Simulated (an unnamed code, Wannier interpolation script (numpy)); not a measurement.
# FeNi: cost and accuracy of the Hall conductivities, part 2 of 2

Cheaper and tighter settings are run for FeNi. Which results move, and what do they cost?

unnamed code; PBE, plane waves, spinors with spin–orbit coupling; Wannier interpolation.

So far. Step 5 (SCF on spinors, the unnamed code): The run ends ferromagnetic, in the typed pattern. Step 5 (SCF on spinors, the unnamed code): Against the run before, the free energy moves by -725 meV an atom.

## Step 6: Wannier functions

Level of this step: PBE plane-wave DFT on spinors with spin-orbit coupling, norm-conserving fully relativistic potentials; Wannier functions (unnamed code).

The Wannier step is made anew for this run.

Trial orbitals: Fe 4s, Fe 4p, Fe 3d, Ni 4s, Ni 4p and Ni 3d (36 spinor functions). The windows are counted from the Fermi energy of the run before: outer to 48.0 eV above it, frozen to 3.0 eV.

input.yaml

```yaml
crystal:
  lattice:
    - [1.2579322376, 0.726267516, 4.1316480627]
    - [-1.2579322376, 0.726267516, 4.1316480627]
    - [0.0, -1.452535032, 4.1316480627]
  atoms:
    - { symbol: Fe, position: [0.0, 0.0, 0.0], spin: 2.8, spin_axis: [0.0, 0.0, 1.0] }
    - { symbol: Ni, position: [0.5, 0.5, 0.5], spin: 1.0, spin_axis: [0.0, 0.0, 1.0] }
kpoints:
  mp_grid: { grid: [10, 10, 10] }
scf:
  occupations: { method: fermi_dirac, width: 0.05 }
  n_extra_bands: 20
  max_iter: 120
hamiltonian:
  xc: pbe
  pseudopotentials: { kind: nc_fr }
magnetization:
  noncollinear: true
  spin_orbit: true
basis:
  ecutwfc: 1070.0
checkpoint:
  read: ck
  post_process_only: true
output:
  wannier:
    kmesh: [6, 6, 6]
    projections:
      - { species: Fe, l: s, shell: 4 }
      - { species: Fe, l: p, shell: 4 }
      - { species: Fe, l: d, shell: 3 }
      - { species: Ni, l: s, shell: 4 }
      - { species: Ni, l: p, shell: 4 }
      - { species: Ni, l: d, shell: 3 }
    seedname: w
    disentanglement:
      window: [9.33, 66.37]
      frozen_window: [9.33, 21.37]
      conv_tol: 1.0e-07
      mix: 1.0
    minimise: true
    conv_tol: 1.0e-05
    max_iter: 1500
    write_tb: true
    ahc: { kmesh: [24, 24, 24], sigma_tolerance_s_per_cm: 50.0 }
```

Command:

```console
$ dft run input.yaml --threads 2 --pin off --max-ram 5120MiB --backend cpu --events-out ev --progress --plain --runs-dir out
```

Numbers of over 12 decimals in the logs are rounded to 6 here.

What it wrote:

```text
[...]
Fe: the file doesn't list 4p, so it is added from the neutral free atom
Ni: the file doesn't list 4p, so it is added from the neutral free atom
[...]
Crystal: 2 atoms, lattice volume = 22.648 Å³
Basis set: ecut = 1070 eV, 1787 PW (Γ), FFT grids on a1−a3, a2−a3, a3
Bands: 54, of which v1, the nominal top of the filled ones, is band 34 counted from 1 (33 counted from 0)
[...]
k-point 0: bands = [... 30 lower, 17.3910, 17.4355, 17.5808, 17.6573, 17.9276, 17.9325, 18.8623, 18.9353, ... 16 higher]
  k-point 1: bands = [... 30 lower, 16.9444, 17.4352, 17.4763, 17.5704, 17.9232, 18.8349, 19.0437, 19.3342, ... 16 higher]
  k-point 2: bands = [... 30 lower, 17.2783, 17.3879, 17.4348, 17.5051, 17.8964, 18.6324, 19.4656, 20.0785, ... 16 higher]
  k-point 115: bands = [... 30 lower, 16.9593, 16.9605, 17.0745, 17.4442, 17.7318, 17.8296, 18.4965, 18.6057, ... 16 higher]
[...]
[key lines of the parts left out:]
Magnetization: |M| = 3.3483 μB,  M = (-0.0000, -0.0000, +3.3483) μB
Free energy (F): -7975.298063 eV
Fermi energy:    18.368326 eV
```

It took 13 min on 2 threads of Arm Neoverse V2, shared host; peak memory 2.7 GiB.

Read from the output:

* gauge-invariant spread: 20.02 Å²
* total spread: 25.55 Å²
* line searches of the spread: 47
* subspace iterations: 77
* mean miss of frozen states between mesh points: 0.005893 eV

## Step 7: Sums over the zone

The script again builds its own model from the overlaps and sums it.

berry.in

```
seed = w
model = projections
fermi_energy = 18.36833
temperature = 300
threads = 2
electrons = 18
moments = 0.000 -0.000 2.583  0.000 -0.000 0.751
meshes = 18 18 18  30 30 30  48 48 48
reduce_mesh = true
outer_window = 9.33 64.16
frozen_window = 9.33 21.37
subspace_iterations = 15
spread_steps = 150
start = atomic
broadening = 0.1
plane = -0.0 -0.5 -0.5  0 1 0  0 0 1
plane_points = 61
node_window = 0.2
node_mesh = 14
tight_binding_limit = true
bands_file = bands.tsv
path = 0 0 0  0.5 0.5 0.5  0.8127339 0.1872661 0.5  0.5 -0.1872661 0.1872661  0.5 -0 0  0 0 0
check_window = 1.5
```

Command:

```console
$ python berry.py berry.in
```

What it wrote:

```text
Wannier interpolation of Berry-phase quantities

 bands 86, functions 36, k-points 216 (6 6 6), neighbours 8
 states in the outer window: 54 to 69; frozen: 20 to 24
 subspace: Omega_I = 20.8285 A^2 after 15 iterations; least singular value of the projections 7.65e-02; spread descent 46 steps; share on the trial orbitals 0.9926
 total spread 33.9866 A^2
   n      centre (A)                     spread (A^2)
   1    0.0000    0.0000    0.0000     1.4023
   2    0.0000    0.0000    0.0000     1.4342
   3    0.0000    0.0000    0.0000     1.6610
   4    0.0000    0.0000    0.0000     1.7352
   5    0.0000    0.0000    0.0000     1.6438
   6    0.0000    0.0000    0.0000     1.7201
[...]
sums are averaged over 12 operations of the point group (6 with time reversal)
 Fermi level of the model for 18 electrons at 300 K: 18.3794 eV (+11 meV from the typed one)

 bands on the path within 1.5 eV of the Fermi level: miss against the run's own, r.m.s. 4.8 meV, largest 46 meV (1115 levels)
 model ready after 27 s

 anomalous Hall conductivity at the Fermi level (S/cm)
   mesh            T = 0: yz          zx          xy    |  T: yz          zx          xy       seconds   points summed
   18   18   18          0.0         0.0      -866.5  |         0.0         0.0      -655.5       7.3      5832
   30   30   30          0.0         0.0     -1250.2  |         0.0         0.0      -678.5       5.3      4104
   48   48   48          0.0         0.0      -813.3  |         0.0         0.0      -582.4      17.1     14040
 mesh 18 18 18: spin Hall z:xy x:yz y:zx    -187.6    1228.6     234.6; orbital    1885.0    1555.6    1566.6; Nernst   0.000   0.000   0.317
 mesh 30 30 30: spin Hall z:xy x:yz y:zx    -214.2     998.6     285.1; orbital    1863.5    1582.0    1571.4; Nernst   0.000   0.000   1.336
 mesh 48 48 48: spin Hall z:xy x:yz y:zx    -144.0    1094.9     225.2; orbital    1866.4    1637.8    1540.0; Nernst   0.000   0.000   0.094
 without the off-diagonal position elements, mesh 30 30 30, at T:         0.0         0.0      -678.4
 largest part removed by the averaging on the shifted mesh 18 18 18 (noise of model and mesh): ahc 241, shc 219, ohc 154

 at the Fermi level, T = 300 K: states below 18.001, density of states 1.560 /eV a cell
 anomalous Nernst conductivity yz zx xy (A/(m K)):     0.000     0.000     0.094
 plasma energies xx yy zz (eV):    6.324    6.324    5.269
 spin moment of the model (muB):    0.000    0.000    3.310
 orbital moment about the atoms (muB):   0.0000   0.0000   0.1200
 spin Hall conductivity ((hbar/e) S/cm); rows current, columns field
   x      -357.6        0.0        0.0
             0.0      357.6     1094.9
             0.0     -225.2        0.0
   y         0.0      357.6    -1094.9
           357.6        0.0        0.0
           225.2        0.0        0.0
   z         0.0     -144.0        0.0
           144.0        0.0        0.0
             0.0        0.0        0.0
 orbital (atom-centred) Hall conductivity ((hbar/e) S/cm); rows current, columns field
   x       -59.7        0.0        0.0
             0.0       59.7     1637.8
             0.0    -1540.0        0.0
   y         0.0       59.7    -1637.8
            59.7        0.0        0.0
          1540.0        0.0        0.0
   z         0.0     1866.4        0.0
         -1866.4        0.0        0.0
             0.0        0.0        0.0
[...]
curvature map on 61 x 61 points: largest |Omega| x y z (A^2)      118.8       76.8      258.2

 touching points of neighbouring bands within 0.2 eV: 15 found (26 s; the search isn't exhaustive)
    k (fractional)              lower band  E-EF (eV)  Chern number
  -0.3855   0.4823  -0.3857       20      -0.029 line or unresolved
   0.4823  -0.3855  -0.3857       20      -0.029 line or unresolved
  -0.3858  -0.3858   0.4822       20      -0.029 line or unresolved
   0.3858   0.3858  -0.4822       20      -0.029 line or unresolved
  -0.4823   0.3855   0.3857       20      -0.029 line or unresolved
   0.3855  -0.4823   0.3857       20      -0.029 line or unresolved
  -0.4339  -0.2526  -0.2525       19      -0.052       +1
  -0.2526  -0.4339  -0.2525       19      -0.052       +1
  -0.2526  -0.2526  -0.4339       19      -0.052 line or unresolved
   0.4339   0.2526   0.2525       19      -0.052       -1
   0.2526   0.4339   0.2525       19      -0.052       -1
   0.2526   0.2526   0.4339       19      -0.052 line or unresolved
   0.2704   0.2704  -0.1745       17       0.013       +1
  -0.1744   0.2704   0.2704       17       0.014       +1
   0.2704  -0.1744   0.2704       17       0.014       +1

 done after 94 s
```

It took 94 s on 2 threads; peak memory 0.98 GiB; 2.1 min of CPU time.

The model follows the run's bands within 1.5 eV of the Fermi energy to 4.8 meV r.m.s. and 46 meV at worst, inside the 50 and 400 meV that were set as limits.

On the meshes from coarse to fine the Hall conductivity along the spin axis at 300 K reads -656, -679 and -582 S/cm. The last step changes it by about 16 %, so the sum is not converged.

On the meshes from coarse to fine the spin Hall component z:xy at 300 K reads -188, -214 and -144 (hbar/e) S/cm. The last step changes it by about 49 %, so the sum is not converged.

## Step 8: Trends

```
                                 run  Hall conductivity along the spin axis (S/cm)  spin Hall conductivity ((hbar/e) S/cm)  miss along the path near the Fermi energy, r.m.s. (eV)  core-minutes
    930 eV, SCF 8×8×8, Wannier 5×5×5                                          -310                                    -110                                                  0.0125            26
1070 eV, SCF 10×10×10, Wannier 6×6×6                                          -582                                    -144                                                 0.00480            31
```

The runs together. Anomalous Hall conductivity against shift of the Fermi energy, zero at the neutral filling:

```
shift of the Fermi energy (eV)  930 eV, SCF 8×8×8, Wannier 5×5×5 (S/cm)  1070 eV, SCF 10×10×10, Wannier 6×6×6 (S/cm)
                         -1.50                                     -609                                         -615
                         -1.35                                     37.8                                         -144
                         -1.20                                     -640                                         -913
                         -1.05                                    -1320                                        -1491
                         -0.95                                    -2085                                        -1721
                         -0.80                                    -1826                                        -2023
                         -0.65                                     -613                                         -610
                         -0.50                                    -1607                                         -882
                         -0.35                                     -413                                         -426
                         -0.20                                    -80.5                                         -169
                         -0.05                                     -301                                         -404
                          0.00                                     -310                                         -582
                          0.05                                     -192                                         -396
                          0.20                                     -336                                         -193
                          0.35                                     -315                                         -147
                          0.50                                    -36.9                                         -195
                          0.65                                      133                                          212
                          0.80                                     76.7                                         43.4
                          0.95                                    -93.9                                         -185
                          1.05                                     -270                                         -309
                          1.20                                     -313                                         -200
                          1.35                                     -230                                         -244
                          1.50                                     -181                                          155
```

## Step 9: Outcome

| Property | Result |
| --- | --- |
| Hall conductivity along the spin axis, 930 eV, SCF 8×8×8, Wannier 5×5×5 | -310 S/cm, in doubt |
| Hall conductivity along the spin axis, 1070 eV, SCF 10×10×10, Wannier 6×6×6 | -582 S/cm, in doubt |

**Reading.** From the first to the last of the runs compared the Hall conductivity along the spin axis goes from -310 to -582 S/cm, at 1.2 times the cost; the last two still differ by 272, so even the tightest is not shown to be converged. In doubt for 930 eV, SCF 8×8×8, Wannier 5×5×5: the Hall value (not converged in the mesh; on the coarsest mesh the averaging over the point group removed a part that isn't small against it) and the spin Hall value (not converged in the mesh; on the coarsest mesh the averaging over the point group removed a part that isn't small against it). In doubt for 1070 eV, SCF 10×10×10, Wannier 6×6×6: the Hall value (not converged in the mesh) and the spin Hall value (not converged in the mesh; on the coarsest mesh the averaging over the point group removed a part that isn't small against it). 1 further run of the series didn't reach a zone sum or differed in other settings, and is left out. The spin Hall value goes -110? → -144? (? marks a value in doubt). Even the last cutoff lies under the one recommended for the potentials. The net moment goes 3.32 → 3.35 μB, and the miss along the path 12 → 4.8 meV. Only the intrinsic part is computed; wherever there are carriers, scattering adds side-jump and skew parts of either sign. The typed magnetic state was kept; it was not shown to be the lowest, and a real sample may order otherwise. The cell comes from a database of computed structures and need not be a phase that has been made.

[Logs and program files are shortened in this print: banners, set-up blocks, solver, clock and traceback lines can be left out without a mark of their own.]

[Logs are printed without paths, hosts, clocks, repeated set-up lines and the standing remarks that a program may print on its own settings, such as how far it seeks lower states.]

[Hosts, paths, dates, database ids (printed as entryN), source tags and the programs' standing remarks are cut or masked in the printed files.]

[Where a cell is said to come from a database of computed structures, the database is the Materials Project.]

[Lattice constants of own cells that a recipe calls measured were typed without a cited source.]
